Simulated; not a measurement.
# GeSe (Pnma): band gap by G0W0 on PBE

Wanted: the gap of GeSe (Pnma) with a many-body correction, and the time that it takes.

Calculated with an electronic-structure code; PBE, then G0W0 on it, plane waves, PAW.

The database entry behind the starting cell differs from later determinations by our own check (about 0.3 % short), so it need not match the best structure at ambient conditions.

**1. Starting point**

It takes space group Pnma (No. 62, orthorhombic). The conventional cell has a = 10.790 Å, b = 3.820 Å, c = 4.380 Å, α = 90.00°, β = 90.00°, γ = 90.00°. Nearest to Ge lie 3 Se at 2.54 to 2.58 Å. Se has 3 Ge at 2.54 to 2.58 Å nearest. Farther neighbours and most contacts between anions are not listed.

The cell and positions come from the Crystallography Open Database and are kept as given unless a step says otherwise. The default PAW set here is soft_2. Its files were made with PBE.

**2. The PBE band structure**

Levels along a band path and on the mesh show where this functional puts the band edges.

This step: DFT, PBE, plane waves, PAW.

Contents of input.yaml:

```yaml
crystal:
  lattice:
    - [10.79, 0.0, 0.0]
    - [0.0, 3.82, 0.0]
    - [0.0, 0.0, 4.38]
  atoms:
    - { symbol: Ge, position: [0.121, 0.75, 0.894] }
    - { symbol: Ge, position: [0.621, 0.75, 0.606] }
    - { symbol: Ge, position: [0.379, 0.25, 0.394] }
    - { symbol: Ge, position: [0.879, 0.25, 0.106] }
    - { symbol: Se, position: [0.852, 0.75, 0.497] }
    - { symbol: Se, position: [0.352, 0.75, 0.003] }
    - { symbol: Se, position: [0.648, 0.25, 0.997] }
    - { symbol: Se, position: [0.148, 0.25, 0.503] }
kpoints:
  mp_grid: { grid: [2, 6, 6] }
  band_path:
    path:
      - [[0.0, 0.0, 0.0], [0.5, 0.0, 0.0], [0.5, 0.5, 0.0], [0.0, 0.5, 0.0], [0.0, 0.0, 0.0], [0.0, 0.0, 0.5], [0.5, 0.0, 0.5], [0.5, 0.5, 0.5], [0.0, 0.5, 0.5], [0.0, 0.0, 0.5]]
      - [[0.5, 0.0, 0.0], [0.5, 0.0, 0.5]]
      - [[0.0, 0.5, 0.0], [0.0, 0.5, 0.5]]
      - [[0.5, 0.5, 0.0], [0.5, 0.5, 0.5]]
    npoints: 10
hamiltonian:
  xc: pbe
scf:
  occupations: { method: fermi_dirac, width: 0.02 }
  n_extra_bands: 6
output:
  eigenvalues: true
  write_density: true
  write_potential: true
  elf: true
  volumetric_format: npy
```

The run is started by

```console
dft run input.yaml --threads 3 --pin off --max-ram 64512MiB --backend cuda --events-out ev --progress --plain --runs-dir out --devices 1 --max-vram 24GiB  # rebuilt from the run's record
```

Numbers of over 12 decimals in the logs are rounded to 6 here.

Log:

```text
scf.n_extra_bands = 6 over 60 filled bands (N_el = 120.0): the run solves 66 bands
GPUs: using 1 of 1 available (devices: 1).
Engine: dft, x86_64-unknown-linux-gnu
Pseudopotentials: kind: paw
Pseudopotential: Ge, paw, valence charge 14, recommended cutoff 420 eV (normal), Ge.paw
Pseudopotential: Se, paw, valence charge 16, recommended cutoff 420 eV (normal), Se.paw
Functional definition: PBE
  parameter kappa = 0.804
  parameter beta = 0.066725
  exchange = pbe_x(kappa = kappa, mu = beta*pi^2/3)
  correlation = pbe_c(beta = beta)
device memory: the entry about to start is reckoned to put 4.1 GiB on a device that reports 71.4 GiB free (of which the cap on the GPU budget leaves the run 24.0 GiB)
GPU FFT provider: cuFFT
GPU libraries: cuBLAS 13.8.1, cuFFT 12.4.0, cuSOLVER 12.3.2
Crystal: 8 atoms, lattice volume = 180.534 Å³
Basis set: ecut = 420 eV, 3547 PW (Γ)
Bands: 66, of which v1, the nominal top of the filled ones, is band 60 counted from 1 (59 counted from 0)
Symmetry: 8 space group operations
Space group: Pnma (ITA 62), of the structure as read, at distance tolerance 5.7e-5 Å
k-points: 32 of 72
Non-local potential: Ge, projectors of the file, l = 0: 2, l = 1: 2, l = 2: 3, l = 3: 1
Non-local potential: Se, projectors of the file, l = 0: 2, l = 1: 2, l = 2: 3, l = 3: 1
PAW form: soft (Blöchl's): semilocal exchange-correlation on the pseudo side does not see the compensation charge
PAW one-centre angular grid: Ge, 590 points (default); XC on 64 Gauss nodes
PAW one-centre angular grid: Se, 590 points (default); XC on 64 Gauss nodes
Initial density: superposition of atomic densities (neutral atoms: chi_scale 0, normalization atom), corrected by the library's trained network
Initial wavefunctions: pseudopotential atomic-orbital guess
GPU buffer pool allocated for 60750 grid points (all kernels)
GPU transforms: local potential and band sums: pruned to the plane-wave sphere, on 75×25×30
Functional: x = pbe(κ = 0.804, μ = 0.219515), c = pbe(β = 0.066725)
SCF iter   1: F=—  HF=-39057.912961 eV  |F-HF|=—  |Δ(HF+E_count)|=         —  Δρ=1.32e-3  dr2=3.71e-3  ethr=1.77e-3  ⟨swp⟩=6.0  Hψ=7687  notcnv=0
preconditioner: auto → Resta (q_TF=auto, 2.549 Å⁻¹)  ε∞=3.0  [insulator: Δε(μ)=0.636 eV  Ē_g=17.654 eV  σ=0.020 eV  W_gap=1.00  n_scr=56 (ndim 8)  ℏωp=24.7 eV  f_vac=0.000  D(μ)=0.00/eV (n_scr^D=0)  ε∞_Penn≈3.0]
SCF iter   2: F=—  HF=-39057.911807 eV  |F-HF|=—  |Δ(HF+E_count)|=   1.15e-3  Δρ=7.11e-4  dr2=8.77e-4  ethr=3.09e-6  ⟨swp⟩=2.0  Hψ=4608  notcnv=0  defer=20
SCF iter   3: F=—  HF=-39057.912390 eV  |F-HF|=—  |Δ(HF+E_count)|=   5.83e-4  Δρ=1.98e-4  dr2=6.82e-5  ethr=7.31e-7  ⟨swp⟩=2.0  Hψ=4009  notcnv=0  defer=28
SCF iter   4: F=—  HF=-39057.912395 eV  |F-HF|=—  |Δ(HF+E_count)|=   4.91e-6  Δρ=8.41e-5  dr2=1.23e-5  ethr=5.69e-8  ⟨swp⟩=2.0  Hψ=4000  notcnv=0  defer=27
SCF iter   5: F=—  HF=-39057.912404 eV  |F-HF|=—  |Δ(HF+E_count)|=   9.31e-6  Δρ=2.10e-5  dr2=9.14e-7  ethr=1.03e-8  ⟨swp⟩=2.0  Hψ=2752  notcnv=0  defer=27
SCF iter   6: F=—  HF=-39057.912405 eV  |F-HF|=—  |Δ(HF+E_count)|=   6.78e-7  Δρ=8.99e-6  dr2=1.12e-7  ethr=7.61e-10  ⟨swp⟩=2.0  Hψ=3556  notcnv=0  defer=27
SCF iter   7: F=-39057.912405 eV  HF=-39057.912405 eV  |F-HF|=1.34e-8  |Δ(HF+E_count)|=   9.07e-8  Δρ=3.22e-6  dr2=1.32e-8  ethr=8.33e-11  ⟨swp⟩=6.2  Hψ=5790  notcnv=0
SCF 1 converged in 7 iterations: F = -39057.912405 eV  dr2 = 1.32e-8
  greatest PAW one-centre occupation: 1.000 electrons in one spin orbital (limit 2), on the Se atom at site 6 (counted from 0), in its partial waves of l = 2
device memory: the entry about to start is reckoned to put 3.6 GiB on a device that reports 71.3 GiB free (of which the cap on the GPU budget leaves the run 24.0 GiB)
NSCF: frozen V_eff on 124 k-points
SCF converged after 7 iterations
Free energy (F): -39057.912405 eV
Harris-Foulkes:  -39057.912405 eV  (|F-HF|=1.34e-8)
Internal energy: -39057.912405 eV  (E = F + TS)
E sigma→0 (E₀):  -39057.912405 eV
Fermi energy:    9.219343 eV
--- Per-component energies (eV) ---
  E_band       = -2050.703764
  E_kinetic    = 914.136918
  E_local      = -18633.640752  (includes V_loc(G=0)·N_el)
  E_nonlocal   = -725.160745
  E_hartree    = 8692.675724
  E_xc         = -719.385572
  E_vxc        = -650.638920  (∫ρ·V_xc dr)
  E_paw        = -15705.626474  (= ΣΔE_a)
  E_vpaw       = -340.756831  (= ΣTr[D̂ρ^β])
  E_aug_tail   = -0.001201  (compensation charges beyond the density's cutoff)
  E_ewald      = -12880.910302
  E_smearing   = -0.000000  (= −TS)
  E_closure    = -0.000000  (closes the sum)
  Σ components = -39057.912405   (vs F -39057.912405, Δ=0.00e0)
--- Band table (eV; the first three rows and the last of 32) ---
  k-point 0: bands = [... 56 lower, 7.5562, 7.7846, 8.0652, 8.7974, 9.5305, 11.5433, 11.6339, 11.6556, ... 2 higher]
  k-point 1: bands = [... 56 lower, 7.5495, 7.5908, 8.2485, 8.7089, 9.6775, 10.9821, 11.5239, 11.6550, ... 2 higher]
  k-point 2: bands = [... 56 lower, 7.4027, 8.3459, 8.3940, 8.8943, 9.9987, 10.3011, 10.4964, 10.9717, ... 2 higher]
  k-point 31: bands = [... 56 lower, 7.3891, 7.3891, 7.3891, 7.3891, 11.4494, 11.4494, 11.4494, 11.4494, ... 2 higher]
```

Elapsed: 4.6 s, on 1 × NVIDIA H100 80GB HBM3 (shared by 3 runs) with 3 threads of AMD EPYC 7R13 (Zen 3), shared host; peak memory 1.1 GiB; 5.1 s of CPU time.

The column dr2 measures how far the density is from self-consistency, as an energy; F and HF (Harris–Foulkes) agree once it is small.

This step gave:

| Quantity | Value |
| --- | --- |
| filled bands | 60 |
| gap | 0.6362 eV |
| valence top at | k = (0.000, 0.000, 0.333) |
| conduction bottom at | Γ |
| least direct gap | 0.7331 eV |

Over mesh and path the gap is 0.636 eV, from k = (0.000, 0.000, 0.333) to k = Γ. The least direct gap found is 0.733 eV, at k = Γ.

The electronic bands at the labelled points (eV, zero at the top of the highest nominally filled band):

```csv
point,band 57,band 58,band 59,band 60,band 61,band 62,band 63,band 64
Γ,-1.34,-1.11,-0.83,-0.10,0.64,2.65,2.74,2.76
halfway,-1.69,-1.42,-0.70,-0.17,1.42,2.44,2.56,2.86
X,-1.65,-1.65,-0.41,-0.41,2.35,2.35,2.51,2.51
halfway,-1.79,-1.79,-0.51,-0.51,1.53,1.53,2.48,2.48
S,-1.62,-1.62,-1.62,-1.62,1.48,1.48,1.48,1.48
halfway,-1.54,-1.54,-1.47,-1.47,1.28,1.28,1.35,1.35
Y,-1.49,-1.49,-1.23,-1.23,1.14,1.14,1.22,1.22
halfway,-1.65,-0.79,-0.77,-0.58,1.09,1.16,1.99,2.52
Γ,-1.34,-1.11,-0.83,-0.10,0.64,2.65,2.74,2.76
halfway,-1.39,-1.02,-0.34,-0.23,1.04,1.52,2.09,2.41
Z,-1.01,-1.01,-0.40,-0.40,1.34,1.34,2.09,2.09
halfway,-0.78,-0.78,-0.42,-0.42,1.34,1.34,2.12,2.12
U,-0.65,-0.65,-0.49,-0.49,1.39,1.39,2.06,2.06
halfway,-1.65,-1.65,-1.23,-1.23,2.76,2.76,3.32,3.32
R,-1.51,-1.51,-1.51,-1.51,2.56,2.56,2.56,2.56
halfway,-1.96,-1.96,-1.45,-1.45,2.67,2.67,2.97,2.97
T,-2.28,-2.28,-1.57,-1.57,2.96,2.96,3.27,3.27
halfway,-1.63,-1.63,-0.82,-0.82,1.74,1.74,3.33,3.33
Z,-1.01,-1.01,-0.40,-0.40,1.34,1.34,2.09,2.09
jump to X,-1.65,-1.65,-0.41,-0.41,2.35,2.35,2.51,2.51
halfway,-1.33,-1.33,-0.63,-0.63,1.95,1.95,2.56,2.56
U,-0.65,-0.65,-0.49,-0.49,1.39,1.39,2.06,2.06
jump to Y,-1.49,-1.49,-1.23,-1.23,1.14,1.14,1.22,1.22
halfway,-2.09,-2.09,-1.04,-1.04,1.48,1.48,2.90,2.90
T,-2.28,-2.28,-1.57,-1.57,2.96,2.96,3.27,3.27
jump to S,-1.62,-1.62,-1.62,-1.62,1.48,1.48,1.48,1.48
```

Valence density in the ac plane at fractional y = 0.250, with atoms of Ge and Se within 0.2 Å of it. It is the smooth field of the valence electrons, not physical close to the nuclei.

Values in e/Å³, 7 rows by 16 columns, each cell a mean:
```
 0  0  0  0  0  0  0  0  0  2 12  2  0  0  1  0
 0  0  0  0  0  0  0  0  0  0  1  0  0  0  0  0
 0  1  7  1  0  0  0  0  0  0  0  0  0  0  0  0
 0  3 24  3  0  5 12  1  0  0  0  0  0  0  0  0
 0  1  2  1  0  6 16  1  0  0  0  0  0  0  0  0
 0  0  0  0  0  0  1  0  0  0  1  1  0  4 11  1
 0  0  0  0  0  0  0  0  0  3 20  3  0  7 17  1
```
Columns run along a (10.8 Å), rows up along c (4.4 Å). Atoms in or near the plane, at fractional coordinates: Ge at (0.38, 0.39), Ge at (0.88, 0.11), Se at (0.65, 0.00), Se at (0.15, 0.50).

Electrostatic potential energy in the ac plane at fractional y = 0.250, with atoms of Ge and Se within 0.2 Å of it. With pseudopotentials it is smooth inside the atoms' cores, unlike the true potential.

Ten even steps from '_' (-27 eV) to '@' (13 eV), each cell a mean:
```
@@@@@@@@@@@@@@@@@@@@@@@@@@@@@@@@%%==++****==**%%##==--==**@@
@@@@@@@@@@@@@@@@@@@@@@@@@@@@@@@@@@**======++%%@@@@%%##%%@@@@
@@@@@@%%%%%%@@@@@@@@@@@@@@@@@@@@@@%%##****%%@@@@@@@@@@@@@@@@
@@@@##++====**%%@@@@@@%%@@@@@@@@@@@@@@@@@@@@@@@@@@@@@@@@@@@@
@@%%++==++++==##%%%%**++**%%@@@@@@@@@@@@@@@@@@@@@@@@@@@@@@@@
@@%%==++##**==**%%**::__..==%%@@@@@@@@@@@@@@@@@@@@@@@@@@@@@@
@@%%++++****==**##--______::##@@@@@@@@@@@@@@@@@@@@@@@@@@@@@@
@@@@##======++%%##--______::##@@@@@@@@@@@@@@@@@@%%######%%@@
@@@@@@%%####%%@@%%++..__..==%%@@@@@@@@%%%%@@@@%%##--::--**%%
@@@@@@@@@@@@@@@@@@%%**++++##@@@@@@%%**==++##%%%%==______--##
@@@@@@@@@@@@@@@@@@@@%%%%%%@@@@@@%%++==++++==####--______::##
@@@@@@@@@@@@@@@@@@@@@@@@@@@@@@@@%%==++##**==**##==______--##
```
Columns run along a (10.8 Å; values clipped at the 3rd and 97th percentile), rows up along c (4.4 Å). Atoms in or near the plane, at fractional coordinates: Ge at (0.38, 0.39), Ge at (0.88, 0.11), Se at (0.65, 0.00), Se at (0.15, 0.50).

(Continued in part 2 of 2.)

[Paths, hosts, dates, memory and timing lines, banners, echoed tables and standing remarks are left out of the program output.]

[Logs are printed without paths, hosts, clocks, repeated set-up lines and the standing remarks that a program may print on its own settings, such as how far it seeks lower states.]

[Runs of the session that timed out or met a known fault of the program may be left out.]

[Cells called generated may have been cut or substituted from an entry of the Crystallography Open Database or the Materials Project.]

[Hosts, paths, dates, database ids (printed as entryN), source tags and the programs' standing remarks are cut or masked in the printed files.]

[Where an RPA ε∞ is given, it is that of the G0W0 mesh and is not shown converged in it. Names of k-points follow the symmetry that the program found, which can be lower than the space group named. Band edges on a path are those of the sampled points; other points can move an edge, and change direct to indirect where valleys lie close.]

[Hybrid gaps are those of their k-mesh and are not shown converged in it.]
